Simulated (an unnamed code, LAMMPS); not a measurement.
## Liquid (Na,Li)Cl at 1000 K (140 atoms): a reference run and its variants

Density of this cell: 1.61 g/cm³. The cell holds 140 atoms: 41 Na, 29 Li and 70 Cl. Its edges and angles: a = 15.511 Å, b = 15.511 Å, c = 15.511 Å, α = 90.0°, β = 90.0°, γ = 90.0°. 140 atoms (41 Na, 29 Li, 70 Cl) placed at random at 1.61 g/cm³, melted at 1800 K for 10 ps at fixed volume with the Lennard-Jones and Coulomb ion parameters for SPC/E (Joung and Cheatham, J. Phys. Chem. B 112, 9020 (2008)), full charges. Snapshot at the end of a hold of 20 ps at 1000 K and fixed volume.

Geometry: as in the input.

Reference run: Kohn-Sham DFT, PBE, PAW (set soft_2), plane waves (unnamed code), cutoff 420 eV, Γ point, fixed occupations.

| Quantity | Value |
| --- | --- |
| r.m.s. force component | 0.2458 eV/Å |
| pressure | -1.43 GPa |
| gap (highest filled to lowest empty level) | 3.41 eV |
| SCF cycles | 7 |
| time | 35 s on 8 threads of Intel Xeon Platinum 8259CL at 2.50GHz (Skylake/Cascade Lake), shared host |

Q: Estimate how much each variant changes the results, and its time and memory.
- support functions low
- k-mesh 2×2×2
- cutoff 300 eV
- dispersion D3(BJ)+ATM
- cutoff 250 eV
- support functions medium
- scf.occupations.method = "gaussian", scf.occupations.width = 0.3 and total_charge = 1

Differences are against the plane-wave reference (Kohn-Sham DFT, PBE, PAW (set soft_2), plane waves), whose r.m.s. force component is 0.246 eV/Å. Energies are set beside the reference only for runs with its functional, potentials and electron count. The program adds a Pulay correction for the finite basis to its stress, so pressure follows the cutoff otherwise than in a code without one. Times are for 8 threads of Intel Xeon Platinum 8259CL at 2.50GHz (Skylake/Cascade Lake), shared host. The reference's time includes ELF and grids, which some other runs skip.

```
                                                                                  run  Δ force, r.m.s. (meV/Å)  share of r.m.s. force (%)  Δ energy (meV/atom)  Δ pressure (GPa)  Δ gap (eV)  cycles     time  host memory (GiB)
                                                                            reference                        -                          -                    -                 -           -       7     35 s                5.5
                                                                support functions low                    0.275                      0.112               -0.320             0.002     -3.0e-4      17  2.1 min                5.0
                                                                         k-mesh 2×2×2                    0.218                     0.0885               -0.104           -0.0017     -0.0027       7  6.4 min                 14
                                                                        cutoff 300 eV                     1.17                      0.476                 19.8           -0.0108      2.0e-4       7     19 s                3.6
                                                                dispersion D3(BJ)+ATM                     6.27                       2.55                    -            -0.949           0       7     31 s                5.5
                                                                        cutoff 250 eV                     6.50                       2.65                  167           -0.0413     -0.0049       8     16 s                2.9
                                                             support functions medium                    0.266                      0.108               -0.320            0.0022     -3.0e-4      19  2.2 min                5.0
scf.occupations.method = "gaussian", scf.occupations.width = 0.3 and total_charge = 1                     29.0                       11.8                    -                 -           -      12     40 s                5.6
```

The change to dispersion D3(BJ)+ATM moves the forces by 6.3 meV/Å r.m.s. (2.6 %). Among numerical settings the force difference runs from 0.22 meV/Å (k-mesh 2×2×2) to 6.5 meV/Å (cutoff 250 eV). At 140 atoms the fastest of the runs at a preset level, support functions low, takes roughly 3.6 times the time of plane waves (whose run also made extra analyses, so the like-for-like ratio is larger), in 17 SCF cycles against 7. Differences between support functions and plane waves include what basis error the plane-wave run still has. 

[Logs are printed without paths, hosts, clocks, repeated set-up lines and the standing remarks that a program may print on its own settings, such as how far it seeks lower states.]

[Hosts, paths, dates, database ids (printed as entryN), source tags and the programs' standing remarks are cut or masked in the printed files.]
